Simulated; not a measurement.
# GaP (F-43m): P_i (4-fold void), q = −2

One charge state (−2) of a self-interstitial in GaP (F-43m), run in a cell of 54 host atoms with 1 P put in.

Calculated with an electronic-structure code; plane-wave PAW DFT, r2SCAN and HSE06; relaxation and single points of a defect supercell at fixed charge in a uniform background.

Report form: the programs' logs are mostly left out.

In doubt: the hybrid run may have settled on a false gap or state (step 4), so the values of those runs are not to be relied on.

### 1. Starting point

The cell holds 55 atoms: 27 Ga and 28 P. Cell: a = 11.565 Å, b = 11.565 Å, c = 11.565 Å, α = 60.0°, β = 60.0°, γ = 60.0°. It derives from GaP (space group F-43m). Nearest the centre at fractional (0.750, 0.083, 0.750): P55 at 0.00 Å, Ga41 at 2.36 Å, Ga47 at 2.36 Å, Ga5 at 2.36 Å, Ga37 at 2.36 Å, P52 at 2.73 Å, P36 at 2.73 Å, P24 at 2.73 Å. The cell carries charge −2.

Coordinates:

```xyz
55
Lattice="0.0000 8.1774 8.1774 8.1774 0.0000 8.1774 8.1774 8.1774 0.0000" Properties=species:S:1:pos:R:3 pbc="T T T"
Ga    0.0000    0.0000    0.0000
P     4.0887    4.0887    4.0887
Ga    2.7258    2.7258    0.0000
P     6.8145    6.8145    4.0887
Ga    5.4517    5.4517    0.0000
P     9.5404    9.5404    4.0887
Ga    2.7258    0.0000    2.7258
P     6.8145    4.0887    6.8145
Ga    5.4516    2.7258    2.7258
P     9.5403    6.8145    6.8145
Ga    8.1774    5.4517    2.7258
P    12.2662    9.5404    6.8145
Ga    5.4517    0.0000    5.4517
P     9.5404    4.0887    9.5404
Ga    8.1774    2.7258    5.4517
P    12.2662    6.8145    9.5404
Ga   10.9033    5.4517    5.4517
P    14.9920    9.5404    9.5404
Ga    0.0000    2.7258    2.7258
P     4.0887    6.8145    6.8145
Ga    2.7258    5.4516    2.7258
P     6.8145    9.5403    6.8145
Ga    5.4517    8.1774    2.7258
P     9.5404   12.2662    6.8145
Ga    2.7258    2.7258    5.4516
P     6.8145    6.8145    9.5403
Ga    5.4516    5.4516    5.4516
P     9.5403    9.5403    9.5403
Ga    8.1774    8.1774    5.4516
P    12.2662   12.2662    9.5403
Ga    5.4517    2.7258    8.1774
P     9.5404    6.8145   12.2662
Ga    8.1774    5.4516    8.1774
P    12.2662    9.5403   12.2662
Ga   10.9033    8.1774    8.1774
P    14.9920   12.2662   12.2662
Ga    0.0000    5.4517    5.4517
P     4.0887    9.5404    9.5404
Ga    2.7258    8.1774    5.4517
P     6.8145   12.2662    9.5404
Ga    5.4517   10.9033    5.4517
P     9.5404   14.9920    9.5404
Ga    2.7258    5.4517    8.1774
P     6.8145    9.5404   12.2662
Ga    5.4516    8.1774    8.1774
P     9.5403   12.2662   12.2662
Ga    8.1774   10.9033    8.1774
P    12.2662   14.9920   12.2662
Ga    5.4517    5.4517   10.9033
P     9.5404    9.5404   14.9920
Ga    8.1774    8.1774   10.9033
P    12.2662   12.2662   14.9920
Ga   10.9033   10.9033   10.9033
P    14.9920   14.9920   14.9920
P     6.8145   12.2662    6.8145
```

The host's dielectric constants go in as inputs: 10.68 for the electrons alone, 12.72 with the ions, computed on the host (DFPT, PBEsol).

The cell's shortest repeat is 11.6 Å.

The total moment is held at 1 μB.

### 2. Geometry, r2SCAN

Random displacements of about 0.05 Å break the site symmetry at the start, so that the relaxation can reach a distorted minimum if there is one. Forces are taken on a 2×2×2 shifted mesh. The cell holds 2 electrons more than the neutral one, with a uniform background that keeps it neutral on the whole. The electron count is odd, so at least one spin is unpaired; this run locks the moment at 1 μB.

The input, qm2_M1.relax/input.yaml:

```yaml
crystal:
  lattice:
    - [0.0, 2.7258125, 2.7258125]
    - [2.7258125, 0.0, 2.7258125]
    - [2.7258125, 2.7258125, 0.0]
  atoms:
    - { symbol: Ga, position: [0.0, 0.0, 0.0] }
    - { symbol: P, position: [0.75, 0.75, 0.75] }
  supercell: [3, 3, 3]
  defects: [{ interstitial: { symbol: P, position: [0.75, 0.083333, 0.75] } }]
total_charge: -2
basis:
  ecutwfc: 500
  xc_grid: 2
hamiltonian:
  xc: r2scan
  pseudopotentials: { kind: paw, paw: { folder: soft_1 } }
kpoints:
  mp_grid: { grid: [2, 2, 2], shift: [0.5, 0.5, 0.5] }
magnetization:
  spin_polarized: true
  initial_magnetization: 1
  spin_locking: { lock_magnetization: hard }
scf:
  occupations: { method: fixed }
  max_iter: 80
output:
  forces: true
  charged_corrections:
    epsilon: 10.68
    static_epsilon: 12.72
    defect_position: [0.75, 0.083333, 0.75]
relax:
  f_tol: 0.02
  max_steps: 60
  random_displacement: { amplitude: 0.05, seed: 7377 }
checkpoint:
  write: "../qm2_M1.relax.run"
  compress: false
  write_wavefunctions: true
  write_every: 100000
```

Run with:

```
$ dft run input.yaml --threads 32 --pin off --max-ram 84787MiB --backend cuda --events-out ev --progress --plain --runs-dir out --max-vram 78GiB
```

It took 72 s on 1 × NVIDIA GB200 with 32 threads of Arm Neoverse V2, shared host; peak memory 5.1 GiB; 6.5 min of CPU time.

The steps of the relaxation (22 of 29):

| step | energy less that of the first step (eV) | largest force component (eV/Å) |
| --- | --- | --- |
| 1 | 0.0000 | 1.5469 |
| 2 | -1.0458 | 0.8085 |
| 4 | -1.3829 | 0.2790 |
| 5 | -1.3527 | 0.5209 |
| 6 | -1.4430 | 0.0892 |
| 8 | -1.4474 | 0.0334 |
| 9 | -1.4518 | 0.0928 |
| 10 | -1.4735 | 0.3655 |
| 12 | -1.9851 | 0.9687 |
| 13 | -2.4049 | 0.7291 |
| 14 | -2.5556 | 0.2680 |
| 16 | -2.6858 | 0.3622 |
| 17 | -2.7744 | 0.2511 |
| 18 | -2.8508 | 0.2076 |
| 20 | -2.9156 | 0.3118 |
| 21 | -2.9472 | 0.2546 |
| 22 | -2.9418 | 0.6282 |
| 24 | -3.0297 | 0.0947 |
| 25 | -3.0318 | 0.0636 |
| 26 | -3.0394 | 0.0520 |
| 28 | -3.0401 | 0.0345 |
| 29 | -3.0414 | 0.0061 |

Relaxation steps 5, 22, 28 were tried and not accepted.

The atoms that moved most (Å, from the sites as typed, ahead of the random displacement, the mean shift of all atoms taken out):

| atom | dx | dy | dz | length |
| --- | --- | --- | --- | --- |
| P55 | 0.549 | 1.777 | 0.501 | 1.926 |
| P54 | -0.563 | 0.859 | 0.500 | 1.143 |
| Ga5 | -0.025 | -0.372 | 0.053 | 0.376 |
| Ga1 | 0.022 | 0.265 | 0.053 | 0.271 |
| P40 | 0.002 | -0.219 | 0.120 | 0.250 |
| Ga37 | 0.050 | -0.166 | -0.114 | 0.207 |
| P18 | -0.001 | 0.117 | 0.118 | 0.167 |
| P16 | 0.070 | -0.118 | -0.067 | 0.153 |

The largest force component ends at 0.0061 eV/Å, within the tolerance of 0.02 eV/Å. The energy fell by 3.04 eV, counted from the randomly displaced start.

Neighbours of P55 at the end:

| atom | distance (Å) |
| --- | --- |
| P54 | 2.123 |
| Ga37 | 2.235 |
| Ga5 | 2.281 |
| Ga1 | 2.859 |
| P24 | 2.958 |
| P40 | 3.127 |
| P42 | 3.165 |
| Ga47 | 3.433 |

Among the atoms that came to bonding distance: P54–P55 2.12 Å (from 2.73).

### 3. Single point on the relaxed structure

This run also reports how far each state near the gap is spread, and the spin density at the nuclei.

The input, qm2_M1.semi/input.yaml:

```yaml
crystal:
  checkpoint: "../qm2_M1.relax.run"
  host: checkpoint
total_charge: -2
basis:
  ecutwfc: 500
  xc_grid: 2
hamiltonian:
  xc: r2scan
  pseudopotentials: { kind: paw, paw: { folder: soft_1 } }
kpoints:
  mp_grid: { grid: [2, 2, 2], shift: [0.5, 0.5, 0.5] }
magnetization:
  spin_polarized: true
  initial_magnetization: 1
  spin_locking: { lock_magnetization: hard }
scf:
  occupations: { method: fixed }
  max_iter: 80
output:
  forces: true
  charged_corrections:
    epsilon: 10.68
    static_epsilon: 12.72
    defect_position: [0.75, 0.083333, 0.75]
  eigenvalues: true
  eigenstates: { localisation: true }
  efg: {}
checkpoint:
  read: "../qm2_M1.relax.run"
  write: "../qm2_M1.semi.run"
  compress: false
  write_wavefunctions: false
  write_every: 100000
```

The job ended after 7.3 s (1 × NVIDIA GB200 with 32 threads; peak memory 3.3 GiB).

From eigenstates.tsv, first k-point; energies on the run's zero. The participation number counts the atoms that a state is spread over, of 55; bands count from 0.

| spin | band | energy (eV) | occupation | participation | largest share on | share |
| --- | --- | --- | --- | --- | --- | --- |
| down | 240 | 6.294 | 1.00 | 44.7 | P24 | 0.04 |
| down | 241 | 6.491 | 1.00 | 21.2 | P55 | 0.14 |
| down | 242 | 6.827 | 1.00 | 42.5 | P40 | 0.05 |
| down | 243 | 6.894 | 1.00 | 40.4 | P55 | 0.06 |
| down | 244 | 7.228 | 1.00 | 8.9 | P54 | 0.30 |
| down | 245 | 7.677 | 1.00 | 8.1 | P55 | 0.29 |
| down | 246 | 9.050 | 0.00 | 49.0 | Ga53 | 0.03 |
| down | 247 | 9.089 | 0.00 | 49.4 | Ga3 | 0.04 |
| down | 248 | 9.184 | 0.00 | 51.1 | Ga35 | 0.03 |
| down | 249 | 9.241 | 0.00 | 51.0 | Ga33 | 0.03 |
| down | 250 | 9.366 | 0.00 | 43.5 | Ga1 | 0.06 |
| up | 241 | 6.478 | 1.00 | 21.2 | P55 | 0.14 |
| up | 242 | 6.817 | 1.00 | 42.5 | P40 | 0.05 |
| up | 243 | 6.883 | 1.00 | 40.6 | P55 | 0.06 |
| up | 244 | 7.213 | 1.00 | 8.9 | P54 | 0.30 |
| up | 245 | 7.664 | 1.00 | 8.1 | P55 | 0.29 |
| up | 246 | 8.997 | 1.00 | 48.9 | Ga53 | 0.03 |
| up | 247 | 9.053 | 0.00 | 50.2 | Ga3 | 0.04 |
| up | 248 | 9.147 | 0.00 | 51.0 | Ga35 | 0.03 |
| up | 249 | 9.203 | 0.00 | 50.8 | Ga33 | 0.03 |
| up | 250 | 9.325 | 0.00 | 43.7 | Ga1 | 0.06 |
| up | 251 | 9.372 | 0.00 | 43.5 | Ga49 | 0.04 |

The largest moments in the atoms' spheres: Ga41 0.01, Ga17 0.01, Ga53 0.01, Ga49 0.01, Ga45 0.01, Ga33 0.01 μB.

Contact couplings A = (2/3) μ0 ge μB gN μN ρs / (2S h), for each element's most abundant magnetic isotope:

| atom | isotope | distance from the centre (Å) | contact spin density (e/Å³) | A (MHz) |
| --- | --- | --- | --- | --- |
| Ga53 | 69Ga | 5.95 | 1.06 | 168.9 |
| Ga41 | 69Ga | 2.43 | 0.989 | 157.6 |
| Ga17 | 69Ga | 4.51 | 0.971 | 154.7 |
| Ga49 | 69Ga | 4.54 | 0.810 | 129.1 |
| Ga47 | 69Ga | 2.43 | 0.694 | 110.6 |
| Ga5 | 69Ga | 2.21 | 0.694 | 110.6 |
| Ga45 | 69Ga | 4.57 | 0.689 | 109.8 |
| P26 | 31P | 6.09 | 0.391 | 105.0 |
| Ga33 | 69Ga | 7.05 | 0.653 | 104.1 |
| P22 | 31P | 2.80 | 0.380 | 101.9 |

### 4. Levels and charges at this geometry, HSE06

Exact exchange opens the gap and lessens the self-interaction that spreads bound carriers; this run is a single point, since a relaxation would cost many times more. This run also reports how far each state near the gap is spread, and the spin density at the nuclei.

qm2_M1.hybm/input.yaml, as its differences from qm2_M1.semi/input.yaml of step 3:

```diff
@@ -5,6 +5,6 @@
 basis:
-  ecutwfc: 500
+  ecutwfc: 420
   xc_grid: 2
 hamiltonian:
-  xc: r2scan
+  xc: hse06
   pseudopotentials: { kind: paw, paw: { folder: soft_1 } }
@@ -29,4 +29,3 @@
 checkpoint:
-  read: "../qm2_M1.relax.run"
-  write: "../qm2_M1.semi.run"
+  write: "../qm2_M1.hybm.run"
   compress: false
```

Elapsed: 46 s, on 1 × NVIDIA GB200 with 32 threads; peak memory 5.2 GiB.

Under HSE06 at a 2×2×2 shifted mesh the largest force component on this structure is 0.10 eV/Å, so it isn't at rest in these settings.

Under HSE06 at the first k-point of a 2×2×2 shifted mesh, the highest filled state is spin up, spread over 51 of 55 atoms, and the lowest empty one, 0.07 eV above it, is spin up, spread over 48 of 55 atoms.

The largest moments in the atoms' spheres: Ga53 0.01, Ga41 0.01, Ga49 0.01, Ga45 0.01, Ga17 0.01, Ga33 0.01 μB.

Contact couplings A = (2/3) μ0 ge μB gN μN ρs / (2S h), for each element's most abundant magnetic isotope:

| atom | isotope | distance from the centre (Å) | contact spin density (e/Å³) | A (MHz) |
| --- | --- | --- | --- | --- |
| Ga53 | 69Ga | 5.95 | 0.779 | 124.2 |
| Ga49 | 69Ga | 4.54 | 0.631 | 100.5 |
| Ga17 | 69Ga | 4.51 | 0.604 | 96.2 |
| P22 | 31P | 2.80 | 0.335 | 90.0 |
| Ga41 | 69Ga | 2.43 | 0.533 | 85.0 |

From the caveats of place-levels on the HSE06 run of this state at a 2×2×2 shifted mesh, each cut to its opening words:

- charge −2 (1 μB): how wide its charge is, is not read beside other atoms or cores, and a band state would take no correction
- charge −2 (1 μB): a band-filling correction moves a carrier to the host's band edge, which changes its energy by -0.453 eV
- charge −2 (1 μB): the far atoms show a dipole or second moment of the defect's charge, for which the correction takes or leaves out 0.398 eV: further moments aren't read, and [...]
- charge −2 (1 μB): flagged: frontier gap under zero transfer term shift
- charge −2 (1 μB): flagged: stability check not made

### 5. Summary of results

```yaml
charge: −2
total_moment: 1.00 μB, locked in the input
energy_gained_in_the_first_finished_relaxation_of_this_state_as_set_up: 3.04 eV, from the start as set up
largest_displacement_from_the_places_given_at_the_start_r2scan: 1.93 Å
neighbours_of_p55_r2scan: P 2.12, Ga 2.24, Ga 2.28, Ga 2.86, P 2.96, P 3.13, P 3.17 Å
states_at_the_filling_edge_r2scan_2x2x2_shifted_mesh: highest filled above lowest empty
largest_moment_in_an_atom_s_sphere_r2scan_2x2x2_shifted_mesh: 0.01 μB on Ga41, 2.4 Å from the centre
highest_filled_state_at_the_first_k_point_hse06_2x2x2_shifted_mesh: spin up, spread over 51 of 55 atoms
lowest_empty_state_at_the_first_k_point_hse06_2x2x2_shifted_mesh: 0.07 eV above it, spin up, spread over 48 of 55 atoms
largest_moment_in_an_atom_s_sphere_hse06_2x2x2_shifted_mesh: 0.01 μB on Ga53, 5.9 Å from the centre; 4 others come within a tenth of that
```

What this shows: At charge −2 the cell relaxes by 3.04 eV from its start (a figure that depends in part on that start) in its first finished relaxation; after the last one (r2SCAN) atoms stand up to 1.93 Å from the places given at the start; at the first k-point (HSE06, 2×2×2 shifted mesh) the highest filled state is spread over 51 of 55 atoms and the lowest empty one lies 0.07 eV above it. place-levels (HSE06) holds charge −2 at 1 μB, and puts (−1/−2) at 2.34 eV (with band filling) and (−2/−3) at 4.73 eV (with band filling) above the valence top, with a gap of 2.29 eV. The energy fell by 3.041 eV from the randomly displaced start; against the sites as typed, P55 ends farthest off, by 1.93 Å, once the mean shift is taken out. P55 ends 1.92 Å from where it was put, so the defect's name tells the start alone. Under r2SCAN at a 2×2×2 shifted mesh, the highest filled level lies above the lowest empty one, over k-points or spin channels, which fixed occupations don't describe. Under r2SCAN at a 2×2×2 shifted mesh, the place-levels run that reads this state adds a band-filling term of -0.53 eV, which it does where it finds carriers beyond a band edge of the host. Under r2SCAN the spin or a carrier reads as spread out; as far as it is, those hyperfine couplings shrink as the cell grows and aren't those of a centre alone. Under HSE06 at a 2×2×2 shifted mesh, the place-levels run that reads this state adds a band-filling term of -0.45 eV, which it does where it finds carriers beyond a band edge of the host. Under HSE06 the spin or a carrier reads as spread out; as far as it is, those hyperfine couplings shrink as the cell grows and aren't those of a centre alone. Limits (r2SCAN results): r2SCAN makes the gap too small and tends to spread out bound carriers.

[Logs are printed without paths, hosts, clocks, repeated set-up lines and the standing remarks that a program may print on its own settings, such as how far it seeks lower states.]

[Hosts, paths, dates, database ids (printed as entryN), source tags and the programs' standing remarks are cut or masked in the printed files.]

[A defect's name tells the site on which it was built; relaxed atoms can leave that site.]

[For some hosts the program warned that the k-mesh of the response run may be too coarse for force constants and the static dielectric constant; such warnings are not shown here.]
